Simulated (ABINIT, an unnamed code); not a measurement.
# InP (F-43m): G0W0 on several meshes in ABINIT, part 2 of 2

How does the mesh move the gap of InP (F-43m)?

ABINIT 10.8.3.22 (patched build); PBE and many-body steps on it, plane waves. Known limits of the many-body steps: not at the basis limit; exchange with frozen shells missing; mesh may overstate the screening; screening runs away on this mesh; no spin-orbit coupling; coarse k mesh.

So far. Step 4 (4×4×4): The gap on the mesh goes from 0.71 eV to 1.02 eV, a correction of +0.31 eV. Step 5 (Empty states on the mesh, 2×2×2 mesh, 46 bands): On this mesh the gap is 0.709 eV.

The database entry behind the starting cell differs from later determinations by our own check (0.1 to 0.3 % short, probably kX units), so it need not match the best structure at ambient conditions.

**7. 2×2×2**

This step: G0W0 on PBE, plane waves, norm-conserving pseudopotentials.

run.abi reads:

```
acell 3*1.0 Angstrom
rprim 
  0.000000000000 2.930500000000 2.930500000000
  2.930500000000 -0.000000000000 2.930500000000
  2.930500000000 2.930500000000 0.000000000000
ntypat 2
znucl 49 15
natom 2
typat 1 2
xred 
  0.000000000000 0.000000000000 0.000000000000
  0.250000000000 0.250000000000 0.250000000000
pp_dirpath "pseudos"
pseudos "In.upf, P.upf"
ecut 31
ngkpt 2 2 2
nshiftk 1
shiftk 0 0 0
kptopt 1
chksymbreak 0
istwfk *1
occopt 1
irdwfk 1
optdriver 4
nband 42
gwcalctyp 0
ecutsigx 31
symsigma 1
nkptgw 1
kptgw 
  0.0000000000 0.0000000000 0.0000000000
bdgw 
  7 13
ecuteps 4.2
irdscr 1
ppmodel 1
indata_prefix "in"
outdata_prefix "out"
tmpdata_prefix "tmp"
```

Command:

```
> abinit run.abi > log
```

Numbers of over 12 decimals in the logs are rounded to 6 here.

The program printed:

```text
.Version 10.8.3.22 of ABINIT. v10.8.2 released Aug 2026.

 Symmetries : space group F-4 3 m (#216); Bravais cF (face-center cubic)
[... echo of the input left out ...]
== DATASET  1 ==================================================================
-   mpi_nproc: 1, omp_nthreads: -1 (-1 if OMP is not activated)

--- !DatasetInfo
iteration_state: {dtset: 1, }
dimensions: {natom: 2, nkpt: 3, mband: 42, nsppol: 1, nspinor: 1, nspden: 1, mpw: 2788, }
cutoff_energies: {ecut:  31.0, pawecutdg:  -1.0, }
electrons: {nelect:   1.80000000E+01, charge:   0.00000000E+00, occopt:   1.00000000E+00, tsmear:   1.00000000E-02, }

 SIGMA: Calculation of the GW corrections

 Based on a program developped by R.W. Godby, V. Olevano, G. Onida, and L. Reining.
 Incorporated in ABINIT by V. Olevano, G.-M. Rignanese, and M. Torrent.
.Using double precision arithmetic ; gwpc =  8

[... cell and pseudopotentials left out ...]
--------------------------------------------------------------------------------

 ==== K-mesh for the wavefunctions ====
 Number of points in the irreducible wedge :     3
[... list of points left out ...]
 Together with 24 symmetry operations and time-reversal symmetry
 yields     8 points in the full Brillouin Zone.

 ==== Q-mesh for screening function ====
 Number of points in the irreducible wedge :     3
[... list of points left out ...]
 Together with 24 symmetry operations and time-reversal symmetry
 yields     8 points in the full Brillouin Zone.

 vcoul_init : cutoff-mode = AUXILIARY_FUNCTION
 q-points for optical limit:   1
     1)      0.000010    0.000020    0.000030
 setmesh: FFT mesh size selected  =    40x   40x   40
          total number of points  =        64000

 Number of electrons calculated from density =   18.0000; Expected =   18.0000
[...]
number of q-points in BZ                            8
 number of frequencies for dSigma/dE                 9
 frequency step for dSigma/dE [eV]                0.25
 number of omega for Sigma on real axis              0
 max omega for Sigma on real axis  [eV]           0.00
 zcut for avoiding poles [eV]                     0.10

 EPSILON^-1 parameters (SCR file):
 dimension of the eps^-1 matrix on file            137
 dimension of the eps^-1 matrix used               137
 number of plane-waves for wavefunctions          2741
 number of bands                                    42
 number of q-points in IBZ                           3
 number of frequencies                               2
 number of real frequencies                          1
 number of imag frequencies                          1

 matrix elements of self-energy operator (all in [eV])

 Perturbative Calculation

--- !SelfEnergy_ee
iteration_state: {dtset: 1, }
kpoint     : [   0.000,    0.000,    0.000, ]
spin       : 1
KS_gap     :    0.709
QP_gap     :    1.026
Delta_QP_KS:    0.317
data: !SigmaeeData |
     Band     E0 <VxcDFT>   SigX SigC(E0)      Z dSigC/dE  Sig(E)    E-E0       E
        7   4.474 -12.661 -14.597   2.360   0.789  -0.268 -12.327   0.334   4.807
        8   4.474 -12.661 -14.597   2.360   0.789  -0.268 -12.327   0.334   4.808
        9   4.474 -12.661 -14.597   2.360   0.789  -0.268 -12.327   0.334   4.808
       10   5.183 -11.203  -6.478  -3.913   0.801  -0.249 -10.553   0.650   5.833
       11   8.562 -10.135  -5.847  -3.767   0.811  -0.233  -9.713   0.423   8.985
       12   8.562 -10.135  -5.847  -3.767   0.811  -0.233  -9.713   0.423   8.985
       13   8.562 -10.135  -5.847  -3.767   0.811  -0.233  -9.713   0.423   8.985

== END DATASET(S) ==============================================================
================================================================================

 -outvars: echo values of variables after computation  --------
           etotal      0.0000000000E+00
            nband          42
             nkpt           3
          spgroup         216
 [... the other variables as echoed above ...]

 Calculation completed.
```

Numbers from this step:

```yaml
g0w0_gap_on_the_points_computed: 1.025 eV
starting_gap_on_the_mesh: 0.7094 eV
k_of_the_valence_top: 0, 0, 0
k_of_the_conduction_bottom: 0, 0, 0
z_at_the_valence_top: 0.789
z_at_the_conduction_bottom: 0.801
least_direct_g0w0_gap_on_the_computed_points: 1.025 eV
```

Against G0W0 in ABINIT (4×4×4 mesh, 42 bands, screening to 114.3 eV, Godby-Needs plasmon pole), the gap moves by +0.004 eV.

**8. The runs together**

```tsv
run	mesh	bands	screening cutoff (eV)	DFT gap (eV)	gap on the mesh (eV)	direct (eV)	ε∞ used
4×4×4	4×4×4	42	114.3	0.709	1.021	1.021	42.98
2×2×2	2×2×2	42	114.3	0.709	1.025	1.025	207.40
```

**9. Summary of results**

* 4×4×4: 1.021 eV
* 2×2×2: 1.025 eV
* known limits: not at the basis limit; exchange with frozen shells missing; mesh may overstate the screening; screening runs away on this mesh; no spin-orbit coupling; coarse k mesh

2×2×2: +0.004 eV against 4×4×4. Bands and cutoff are finite, so the gap is not at the basis limit. The miss can reach some tenths of an eV and take either sign; the mesh is an error of its own. In the G0W0 runs levels were corrected at 1 k point alone, so a gap called «on the mesh» is the least over those, and an edge elsewhere would be missed. The 4×4×4 mesh is coarse for this cell, which bears on the long-range parts of exchange and screening. The norm-conserving file of at least one element keeps a d shell over frozen s and p shells of the same row. Exchange with those shells is missing from the self-energy, an error of 0.3 to 0.9 eV in cases checked, whose sign depends on which edge lies on those atoms. For the PBE start: The RPA ε∞ on this mesh reaches over 25; with a narrow direct gap a coarse mesh can overstate it, and the correction is then too small. For the PBE start: On this mesh the RPA ε∞ passes 90, more than nearly any semiconductor shows; a coarse mesh does this where one point with a narrow direct gap carries much weight. The screening is then too strong, and the G0W0 gap should not be taken as the material's. The many-body steps are scalar-relativistic: spin-orbit coupling is not in them.

[Paths, hosts, dates, memory and timing lines, banners, echoed tables and standing remarks are left out of the program output.]

[Logs are printed without paths, hosts, clocks, repeated set-up lines and the standing remarks that a program may print on its own settings, such as how far it seeks lower states.]

[Runs of the session that timed out or met a known fault of the program may be left out.]

[Hosts, paths, dates, database ids (printed as entryN), source tags and the programs' standing remarks are cut or masked in the printed files.]

[G0W0 gaps are taken among the corrected bands and points alone; a level outside them can change the order at an edge.]

[Where the unnamed code stands beside ABINIT at settings called matched, ABINIT's density can come from a denser mesh and the files from another edition; pairs whose starting gaps differed by over 0.03 eV were left out, so agreement reads better than it is.]
